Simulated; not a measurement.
# Angle-resolved view of the (100) face of bcc Ta (10-atom slab)

How far below the vacuum do the levels of the (100) face of bcc Ta (10-atom slab) lie, and where along the normal do they sit? Spin–orbit coupling is left out of the bands unless a step names it.

Main program and level: unnamed code; DFT, PBEsol, plane-wave PAW, default files, scalar-relativistic.

## Step 1: Set-up

The cell holds 10 atoms: 10 Ta. Cell: a = 3.303 Å, b = 3.303 Å, c = 27.862 Å, α = 90.0°, β = 90.0°, γ = 90.0°. It derives from Ta. How the cell was made: stoichiometric; both faces alike. Regions: L1, 1 atom (1 Ta); L2, 1 atom (1 Ta); L3, 1 atom (1 Ta); mid, 2 atoms (2 Ta); rest, 5 atoms (5 Ta). Vacuum lies along c.

Structure file:

```cif
data_structure
_symmetry_space_group_name_H-M 'P 1'
_symmetry_Int_Tables_number 1
_cell_length_a 3.3026
_cell_length_b 3.3026
_cell_length_c 27.8615
_cell_angle_alpha 90.000
_cell_angle_beta 90.000
_cell_angle_gamma 90.000
_cell_volume 303.88
loop_
_atom_site_label
_atom_site_type_symbol
_atom_site_fract_x
_atom_site_fract_y
_atom_site_fract_z
_atom_site_occupancy
Ta1 Ta 0.00000 0.00000 0.76670 1
Ta2 Ta 0.50000 0.50000 0.70744 1
Ta3 Ta 0.00000 0.00000 0.64817 1
Ta4 Ta 0.50000 0.50000 0.58890 1
Ta5 Ta 0.00000 0.00000 0.52963 1
Ta6 Ta 0.50000 0.50000 0.47037 1
Ta7 Ta 0.00000 0.00000 0.41110 1
Ta8 Ta 0.50000 0.50000 0.35183 1
Ta9 Ta 0.00000 0.00000 0.29256 1
Ta10 Ta 0.50000 0.50000 0.23330 1
```

## Step 2: Relaxation

Levels and vacuum steps follow bond lengths, so the atoms are relaxed first. 4 atoms are held to stand for the bulk.

Input file input.yaml:

```yaml
crystal:
  lattice:
    - [3.30256, 0.0, 0.0]
    - [0.0, 3.30256, 0.0]
    - [0.0, 0.0, 27.86152]
  atoms:
    - { symbol: Ta, position: [1.0, 1.0, 0.766703324] }
    - { symbol: Ta, position: [0.5, 0.5, 0.707435919] }
    - { symbol: Ta, position: [1.0, 1.0, 0.648168513] }
    - { symbol: Ta, position: [0.5, 0.5, 0.588901108] }
    - { symbol: Ta, position: [1.0, 1.0, 0.529633703] }
    - { symbol: Ta, position: [0.5, 0.5, 0.470366297] }
    - { symbol: Ta, position: [1.0, 1.0, 0.411098892] }
    - { symbol: Ta, position: [0.5, 0.5, 0.351831487] }
    - { symbol: Ta, position: [1.0, 1.0, 0.292564081] }
    - { symbol: Ta, position: [0.5, 0.5, 0.233296676] }
kpoints:
  mp_grid: { grid: [10, 10, 1] }
scf:
  occupations: { method: fermi_dirac, width: 0.05 }
  n_extra_bands: 10
hamiltonian:
  xc: pbesol
  pseudopotentials: { kind: paw }
output:
  forces: true
  write_potential: true
  volumetric_format: []
relax:
  f_tol: 0.03
  max_steps: 45
  constraints: [{ sites: [3, 4, 5, 6] }]
```

Command:

```
dft run input.yaml --threads 4 --pin off --max-ram 12288MiB --backend cpu --events-out ev --progress --plain --runs-dir out
```

Numbers of over 12 decimals in the logs are rounded to 6 here.

The log of the run:

```text
scf.n_extra_bands = 10 over 65 filled bands (N_el = 130.0): the run solves 75 bands
Engine: dft, x86_64-unknown-linux-gnu
Pseudopotentials: kind: paw
Pseudopotential: Ta, paw, valence charge 13, recommended cutoff 420 eV (normal), Ta.paw
Functional definition: PBEsol
  exchange = pbesol_x
  correlation = pbesol_c
Crystal: 10 atoms, lattice volume = 303.883 Å³
Basis set: ecut = 420 eV, 6005 PW (Γ), exchange–correlation on 48×48×384 points (8 copies of the dense FFT grid, shifted against one another)
Bands: 75, of which v1, the nominal top of the filled ones, is band 65 counted from 1 (64 counted from 0)
Symmetry: 16 space group operations
Space group: P4/nmm (ITA 129), of the structure as read, at distance tolerance 6.7e-5 Å
k-points: 21 of 100
Non-local potential: Ta, projectors of the file, l = 0: 3, l = 1: 2, l = 2: 2, l = 3: 1
PAW form: soft (Blöchl's): semilocal exchange-correlation on the pseudo side does not see the compensation charge
PAW frozen core: Ta, regenerated for the run's functional, and the local potential with it (the file was generated under x = pbe(κ = 0.804, μ = 0.219515), c = pbe(β = 0.066725))
PAW one-centre angular grid: Ta, 590 points (default); XC on 64 Gauss nodes
Initial density: superposition of atomic densities (neutral atoms: chi_scale 0, normalization atom), corrected by the library's trained network
Initial wavefunctions: pseudopotential atomic-orbital guess
Functional: x = pbesol(κ = 0.804, μ = 0.123457), c = pbesol(β = 0.046)
SCF iter   1: F=—  HF=-98061.166071 eV  |F-HF|=—  |Δ(HF+E_count)|=         —  Δρ=1.29e-2  dr2=2.50e1  ethr=1.77e-3  ⟨swp⟩=9.3  Hψ=7199  notcnv=0  defer=5
preconditioner: auto → LDOS  [metal: Δε(μ)=0.024 eV  Ē_g=3.384 eV  σ=0.050 eV  W_gap=0.12  n_scr=72 (ndim 8)  ℏωp=15.1 eV  f_vac=0.341  D(μ)=9.98/eV (n_scr^D=72)  β→1.0]
SCF iter   2: F=—  HF=-98060.909443 eV  |F-HF|=—  |Δ(HF+E_count)|=   2.57e-1  Δρ=7.05e-3  dr2=2.91e0  ethr=1.77e-3  ⟨swp⟩=4.2  Hψ=2709  notcnv=0  defer=7
SCF iter   3: F=—  HF=-98060.821354 eV  |F-HF|=—  |Δ(HF+E_count)|=   8.81e-2  Δρ=1.53e-3  dr2=7.23e-2  ethr=1.77e-3  ⟨swp⟩=3.0  Hψ=1959  notcnv=0  defer=7
SCF iter   4: F=—  HF=-98060.822523 eV  |F-HF|=—  |Δ(HF+E_count)|=   1.17e-3  Δρ=4.19e-4  dr2=1.55e-3  ethr=5.56e-5  ⟨swp⟩=2.3  Hψ=2201  notcnv=0  defer=8
SCF iter   5: F=—  HF=-98060.822773 eV  |F-HF|=—  |Δ(HF+E_count)|=   2.50e-4  Δρ=1.82e-4  dr2=4.73e-4  ethr=1.19e-6  ⟨swp⟩=3.0  Hψ=2907  notcnv=0  defer=7
SCF iter   6: F=—  HF=-98060.822787 eV  |F-HF|=—  |Δ(HF+E_count)|=   1.36e-5  Δρ=5.57e-5  dr2=2.93e-5  ethr=3.64e-7  ⟨swp⟩=2.4  Hψ=2280  notcnv=0  defer=7
SCF iter   7: F=-98060.822782 eV  HF=-98060.822785 eV  |F-HF|=2.74e-6  |Δ(HF+E_count)|=   1.78e-6  Δρ=1.51e-5  dr2=3.63e-6  ethr=1.73e-8  ⟨swp⟩=14.4  Hψ=15616  notcnv=0
SCF 1 converged in 7 iterations: F = -98060.822782 eV  dr2 = 3.63e-6
  Residual-converged pass: ⟨swp⟩=1.1  Hψ=1662  notcnv=0  max |occ|·‖R‖ = 7.1e-9 eV (tolerance 1.0e-8 eV)  dr2=3.63e-6  dr2_onsite=1.34e-8  max |Δocc| = 8.6e-10
  greatest PAW one-centre occupation: 1.000 electrons in one spin orbital (limit 2), on the Ta atom at site 5 (counted from 0), in its partial waves of l = 0
relax step   1: F+E_penalty+E_count = -98060.82278217 eV  Δ(F+E_penalty+E_count) = +0.000e0 eV  max|allowed force component| = 1.599e0 eV/Å  Δτ_max = 0.0000 Å  (7 SCF iters, dr2 threshold 2.25e-5 eV, accepted)
Initial density: handed on by an earlier stage of this run
Initial wavefunctions: those handed on with the density
SCF iter   1: F=—  HF=-98061.640432 eV  |F-HF|=—  |Δ(HF+E_count)|=         —  Δρ=1.79e-2  dr2=1.03e1  ethr=3.10e-3  ⟨swp⟩=7.0  Hψ=4111  notcnv=0  defer=5
preconditioner: auto → LDOS  [metal: Δε(μ)=0.007 eV  Ē_g=3.420 eV  σ=0.050 eV  W_gap=0.03  n_scr=72 (ndim 8)  ℏωp=15.1 eV  f_vac=0.356  D(μ)=13.15/eV (n_scr^D=128)  β→1.0]
SCF iter   2: F=—  HF=-98061.209820 eV  |F-HF|=—  |Δ(HF+E_count)|=   4.31e-1  Δρ=6.74e-3  dr2=8.63e-1  ethr=3.10e-3  ⟨swp⟩=3.6  Hψ=2511  notcnv=0  defer=8
SCF iter   3: F=—  HF=-98061.182558 eV  |F-HF|=—  |Δ(HF+E_count)|=   2.73e-2  Δρ=3.93e-3  dr2=2.00e-1  ethr=6.64e-4  ⟨swp⟩=3.9  Hψ=3089  notcnv=0  defer=7
SCF iter   4: F=—  HF=-98061.157801 eV  |F-HF|=—  |Δ(HF+E_count)|=   2.48e-2  Δρ=6.24e-4  dr2=1.22e-2  ethr=1.54e-4  ⟨swp⟩=3.4  Hψ=3044  notcnv=0  defer=8
SCF iter   5: F=—  HF=-98061.157723 eV  |F-HF|=—  |Δ(HF+E_count)|=   7.80e-5  Δρ=1.71e-4  dr2=2.93e-4  ethr=9.41e-6  ⟨swp⟩=2.1  Hψ=2034  notcnv=0  defer=8
SCF iter   6: F=-98061.157689 eV  HF=-98061.157707 eV  |F-HF|=1.82e-5  |Δ(HF+E_count)|=   1.63e-5  Δρ=6.85e-5  dr2=3.56e-5  ethr=7.69e-8  ⟨swp⟩=13.0  Hψ=16351  notcnv=0
SCF 2 converged in 6 iterations: F = -98061.157689 eV  dr2 = 3.56e-5
  greatest PAW one-centre occupation: 1.000 electrons in one spin orbital (limit 2), on the Ta atom at site 8 (counted from 0), in its partial waves of l = 0
relax step   2: F+E_penalty+E_count = -98061.15768857 eV  Δ(F+E_penalty+E_count) = -3.349e-1 eV  max|allowed force component| = 8.498e-1 eV/Å  Δτ_max = 0.1949 Å  (6 SCF iters, dr2 threshold 1.00e-4 eV, accepted)
SCF iter   1: F=—  HF=-98061.735031 eV  |F-HF|=—  |Δ(HF+E_count)|=         —  Δρ=1.92e-2  dr2=2.00e1  ethr=3.10e-3  ⟨swp⟩=6.8  Hψ=4194  notcnv=0  defer=1
preconditioner: auto → LDOS  [metal: Δε(μ)=0.020 eV  Ē_g=3.562 eV  σ=0.050 eV  W_gap=0.10  n_scr=72 (ndim 8)  ℏωp=15.1 eV  f_vac=0.368  D(μ)=10.65/eV (n_scr^D=82)  β→1.0]
SCF iter   2: F=—  HF=-98061.333463 eV  |F-HF|=—  |Δ(HF+E_count)|=   4.02e-1  Δρ=9.83e-3  dr2=2.98e0  ethr=3.10e-3  ⟨swp⟩=3.5  Hψ=2539  notcnv=0  defer=11
SCF iter   3: F=—  HF=-98061.205210 eV  |F-HF|=—  |Δ(HF+E_count)|=   1.28e-1  Δρ=3.58e-3  dr2=5.33e-1  ethr=2.30e-3  ⟨swp⟩=2.7  Hψ=2040  notcnv=0  defer=11
SCF iter   4: F=—  HF=-98061.187621 eV  |F-HF|=—  |Δ(HF+E_count)|=   1.76e-2  Δρ=6.64e-4  dr2=6.44e-3  ethr=4.10e-4  ⟨swp⟩=2.2  Hψ=2184  notcnv=0  defer=10
SCF iter   5: F=—  HF=-98061.187003 eV  |F-HF|=—  |Δ(HF+E_count)|=   6.18e-4  Δρ=2.43e-4  dr2=6.14e-4  ethr=4.95e-6  ⟨swp⟩=2.3  Hψ=2532  notcnv=0  defer=10
SCF iter   6: F=—  HF=-98061.186932 eV  |F-HF|=—  |Δ(HF+E_count)|=   7.17e-5  Δρ=6.67e-5  dr2=5.85e-5  ethr=4.72e-7  ⟨swp⟩=2.3  Hψ=2593  notcnv=0  defer=10
SCF iter   7: F=-98061.186932 eV  HF=-98061.186933 eV  |F-HF|=1.41e-6  |Δ(HF+E_count)|=   1.67e-6  Δρ=2.38e-5  dr2=5.41e-6  ethr=3.47e-8  ⟨swp⟩=14.8  Hψ=17134  notcnv=0
SCF 3 converged in 7 iterations: F = -98061.186932 eV  dr2 = 5.41e-6
  Residual-converged pass: ⟨swp⟩=1.0  Hψ=1660  notcnv=0  max |occ|·‖R‖ = 7.0e-9 eV (tolerance 1.0e-8 eV)  dr2=5.41e-6  dr2_onsite=2.34e-8  max |Δocc| = 2.5e-9
relax step   3: F+E_penalty+E_count = -98061.18693187 eV  Δ(F+E_penalty+E_count) = -2.924e-2 eV  max|allowed force component| = 3.711e-1 eV/Å  Δτ_max = 0.1914 Å  (7 SCF iters, dr2 threshold 4.51e-5 eV, accepted)
SCF iter   1: F=—  HF=-98061.358848 eV  |F-HF|=—  |Δ(HF+E_count)|=         —  Δρ=1.03e-2  dr2=4.39e0  ethr=3.10e-3  ⟨swp⟩=4.7  Hψ=3190  notcnv=0  defer=6
preconditioner: auto → LDOS  [metal: Δε(μ)=0.016 eV  Ē_g=3.337 eV  σ=0.050 eV  W_gap=0.08  n_scr=72 (ndim 8)  ℏωp=15.1 eV  f_vac=0.355  D(μ)=13.26/eV (n_scr^D=128)  β→1.0]
SCF iter   2: F=—  HF=-98061.259846 eV  |F-HF|=—  |Δ(HF+E_count)|=   9.90e-2  Δρ=4.86e-3  dr2=3.58e-1  ethr=3.10e-3  ⟨swp⟩=2.0  Hψ=1859  notcnv=0  defer=4
SCF iter   3: F=—  HF=-98061.232262 eV  |F-HF|=—  |Δ(HF+E_count)|=   2.76e-2  Δρ=1.81e-3  dr2=1.38e-1  ethr=2.75e-4  ⟨swp⟩=3.4  Hψ=2348  notcnv=0  defer=4
SCF iter   4: F=—  HF=-98061.228713 eV  |F-HF|=—  |Δ(HF+E_count)|=   3.55e-3  Δρ=4.92e-4  dr2=8.62e-3  ethr=1.06e-4  ⟨swp⟩=2.0  Hψ=1705  notcnv=0  defer=4
SCF iter   5: F=—  HF=-98061.228367 eV  |F-HF|=—  |Δ(HF+E_count)|=   3.46e-4  Δρ=1.43e-4  dr2=2.96e-4  ethr=6.63e-6  ⟨swp⟩=2.0  Hψ=2068  notcnv=0  defer=4
SCF iter   6: F=—  HF=-98061.228344 eV  |F-HF|=—  |Δ(HF+E_count)|=   2.28e-5  Δρ=4.20e-5  dr2=2.80e-5  ethr=2.28e-7  ⟨swp⟩=2.0  Hψ=2743  notcnv=0  defer=4
SCF iter   7: F=-98061.228343 eV  HF=-98061.228345 eV  |F-HF|=2.54e-6  |Δ(HF+E_count)|=   8.49e-7  Δρ=1.59e-5  dr2=3.29e-6  ethr=2.02e-8  ⟨swp⟩=13.9  Hψ=15066  notcnv=0
SCF 4 converged in 7 iterations: F = -98061.228343 eV  dr2 = 3.29e-6
  Residual-converged pass: ⟨swp⟩=1.1  Hψ=1661  notcnv=0  max |occ|·‖R‖ = 7.1e-9 eV (tolerance 1.0e-8 eV)  dr2=3.29e-6  dr2_onsite=2.75e-8  max |Δocc| = 1.6e-9
relax step   4: F+E_penalty+E_count = -98061.22834270 eV  Δ(F+E_penalty+E_count) = -4.141e-2 eV  max|allowed force component| = 6.490e-2 eV/Å  Δτ_max = 0.0984 Å  (7 SCF iters, dr2 threshold 2.63e-5 eV, accepted)
SCF iter   1: F=—  HF=-98061.228911 eV  |F-HF|=—  |Δ(HF+E_count)|=         —  Δρ=5.64e-4  dr2=6.13e-3  ethr=9.65e-5  ⟨swp⟩=2.1  Hψ=2144  notcnv=0  defer=4
preconditioner: auto → LDOS  [metal: Δε(μ)=0.018 eV  Ē_g=3.395 eV  σ=0.050 eV  W_gap=0.09  n_scr=72 (ndim 8)  ℏωp=15.1 eV  f_vac=0.357  D(μ)=12.74/eV (n_scr^D=112)  β→1.0]
SCF iter   2: F=—  HF=-98061.228671 eV  |F-HF|=—  |Δ(HF+E_count)|=   2.40e-4  Δρ=3.02e-4  dr2=2.43e-3  ethr=4.72e-6  ⟨swp⟩=2.0  Hψ=2172  notcnv=0  defer=4
SCF iter   3: F=—  HF=-98061.228570 eV  |F-HF|=—  |Δ(HF+E_count)|=   1.01e-4  Δρ=8.79e-5  dr2=1.65e-4  ethr=1.87e-6  ⟨swp⟩=2.0  Hψ=1867  notcnv=0  defer=4
SCF iter   4: F=—  HF=-98061.228560 eV  |F-HF|=—  |Δ(HF+E_count)|=   9.50e-6  Δρ=2.19e-5  dr2=1.23e-5  ethr=1.27e-7  ⟨swp⟩=2.0  Hψ=2670  notcnv=0  defer=4
SCF iter   5: F=—  HF=-98061.228899 eV  |F-HF|=—  |Δ(HF+E_count)|=   3.39e-4  Δρ=5.61e-6  dr2=6.83e-7  ethr=9.47e-9  ⟨swp⟩=1.8  Hψ=1753  notcnv=0  defer=4
SCF iter   6: F=-98061.228899 eV  HF=-98061.228899 eV  |F-HF|=1.16e-10  |Δ(HF+E_count)|=   6.68e-9  Δρ=1.74e-6  dr2=2.20e-8  ethr=7.69e-11  ⟨swp⟩=12.0  Hψ=12852  notcnv=0
SCF 5 converged in 6 iterations: F = -98061.228899 eV  dr2 = 2.20e-8
relax step   5: F+E_penalty+E_count = -98061.22889874 eV  Δ(F+E_penalty+E_count) = -5.560e-4 eV  max|allowed force component| = 6.916e-3 eV/Å  Δτ_max = 0.0073 Å  (6 SCF iters, accepted)
NSCF: frozen V_eff on 21 k-points
the band table was solved once a step of the walk had ended and its energy, with any forces and stress, was formed, with the checks that follow a solve (7615 applications of the Hamiltonian). They found nothing against the state; the energy, forces and stress were not computed again (output.eigenvalues in the input reference)
WARN: The output density's exchange-correlation potential varies sharply where the density is thin. Do not read a vacuum level from v_tot or v_xc, or from such a field of the output density. On a cell that repeats whose density bears no net charge and no dipole along the vacuum's axis use v_es (v_loc + v_h of the components); under efield.dipole_correction with no amplitude use v_es + v_field, which holds any externa [...]
SCF converged after 6 iterations
Free energy (F): -98061.228899 eV
Harris-Foulkes:  -98061.228899 eV  (|F-HF|=1.16e-10)
Internal energy: -98061.127648 eV  (E = F + TS)
E sigma→0 (E₀):  -98061.178273 eV
Entropy (-TS):   -0.101251 eV (-10.125 meV/atom)
Fermi energy:    9.553688 eV
--- Per-component energies (eV) ---
  E_band       = -2231.334847
  E_kinetic    = 3657.060412
  E_local      = -118772.300060  (includes V_loc(G=0)·N_el)
  E_nonlocal   = 177.456757
  E_hartree    = 57945.077657
  E_xc         = -2165.463931
  E_vxc        = -2032.361914  (∫ρ·V_xc dr)
  E_paw        = -82725.470774  (= ΣΔE_a)
  E_vpaw       = -1151.314239  (= ΣTr[D̂ρ^β])
  E_aug_tail   = 0.001438  (compensation charges beyond the density's cutoff)
  E_ewald      = 43820.374388
  E_core_change = 2.136465  (= ΣΔE_core)
  E_smearing   = -0.101251  (= −TS)
  E_closure    = 0.000000  (closes the sum)
  Σ components = -98061.228899   (vs F -98061.228899, Δ=0.00e0)
--- Forces (eV/Å), atoms counted from 1 ---
  atom   1  Ta     0.00000000     0.00000000    -0.00679247
  atom   2  Ta    -0.00000000    -0.00000000     0.00691623
  atom   3  Ta    -0.00000000    -0.00000000    -0.00348745
  atom   4  Ta    -0.00000000    -0.00000000    -0.22641155
  atom   5  Ta     0.00000000    -0.00000000     0.08073220
  atom   6  Ta     0.00000000    -0.00000000    -0.08073220
  atom   7  Ta    -0.00000000    -0.00000000     0.22641155
  atom   8  Ta    -0.00000000    -0.00000000     0.00348745
  atom   9  Ta     0.00000000     0.00000000    -0.00691623
  atom  10  Ta     0.00000000     0.00000000     0.00679247
  max |Σ_I F_I| component: 4.08e-17 eV/Å
--- Band table (eV; the first three rows and the last of 21) ---
  k-point 0: bands = [... 61 lower, 10.1315, 10.1979, 10.1979, 10.2353, 10.2353, 10.3185, 10.3185, 10.3710, ... 6 higher]
  k-point 1: bands = [... 61 lower, 9.7737, 9.9312, 9.9999, 10.0109, 10.1554, 10.2704, 10.5357, 10.5515, ... 6 higher]
  k-point 2: bands = [... 61 lower, 9.2323, 9.6039, 9.6268, 9.7149, 9.9466, 10.1370, 10.2521, 10.5818, ... 6 higher]
  k-point 20: bands = [... 61 lower, 8.5447, 9.0747, 9.0747, 9.8297, 9.8297, 10.6699, 10.6699, 11.8053, ... 6 higher]
--- Relaxed structure (5 steps of the walk, 5 accepted, 0 SCFs on fresh bases) ---
  F+E_penalty+E_count = -98061.22889874 eV   max|allowed force component| = 6.916e-3 eV/Å
  atoms:
    - { symbol: Ta, position: [1.000000, 1.000000, 0.758213] }
    - { symbol: Ta, position: [0.500000, 0.500000, 0.707203] }
    - { symbol: Ta, position: [1.000000, 1.000000, 0.648795] }
    - { symbol: Ta, position: [0.500000, 0.500000, 0.588901] }
    - { symbol: Ta, position: [1.000000, 1.000000, 0.529634] }
    - { symbol: Ta, position: [0.500000, 0.500000, 0.470366297] }
    - { symbol: Ta, position: [1.000000, 1.000000, 0.411099] }
    - { symbol: Ta, position: [0.500000, 0.500000, 0.351205] }
    - { symbol: Ta, position: [1.000000, 1.000000, 0.292797] }
    - { symbol: Ta, position: [0.500000, 0.500000, 0.241787] }
```

Wall time 1.7 min (4 threads of AMD EPYC (Zen 3), shared host); peak memory 1 GiB; 4.6 min of CPU time.

Step by step:

```tsv
step	energy less that of the first step (eV)	largest force component (eV/Å)
1	0.0000	1.5994
2	-0.3349	0.8498
3	-0.3641	0.3711
4	-0.4056	0.0649
5	-0.4061	0.0069
```

The run keeps the 16 symmetry operations that it works with, so distortions that break them were not tested.

The atoms that moved most (Å):

```tsv
atom	dx	dy	dz	length
Ta10	0.000	0.000	0.237	0.237
Ta1	0.000	0.000	-0.237	0.237
Ta8	0.000	0.000	-0.017	0.017
Ta3	0.000	0.000	0.017	0.017
Ta9	0.000	0.000	0.006	0.006
Ta2	0.000	0.000	-0.006	0.006
```

Numbers from this step:

```
free energy               : -98061.2289 eV
energy at zero smearing   : -98061.1783 eV
smearing term TS          : 0.1013 eV
Fermi energy              : 9.554 eV
symmetry operations       : 16
work function, upper face : 3.865 eV
work function, lower face : 3.865 eV
```

The relaxation ends 41 meV an atom lower, with a largest force component of 0.0069 eV/Å on the free atoms.

(Continued in part 2 of 3.)

[Logs are printed without paths, hosts, clocks, repeated set-up lines and the standing remarks that a program may print on its own settings, such as how far it seeks lower states.]

[Hosts, paths, dates, database ids (printed as entryN), source tags and the programs' standing remarks are cut or masked in the printed files.]

[Maps of the electrostatic potential energy from the program leave out the sawtooth potential of an applied field or a dipole correction, so their vacuum need not be flat; work functions include it.]
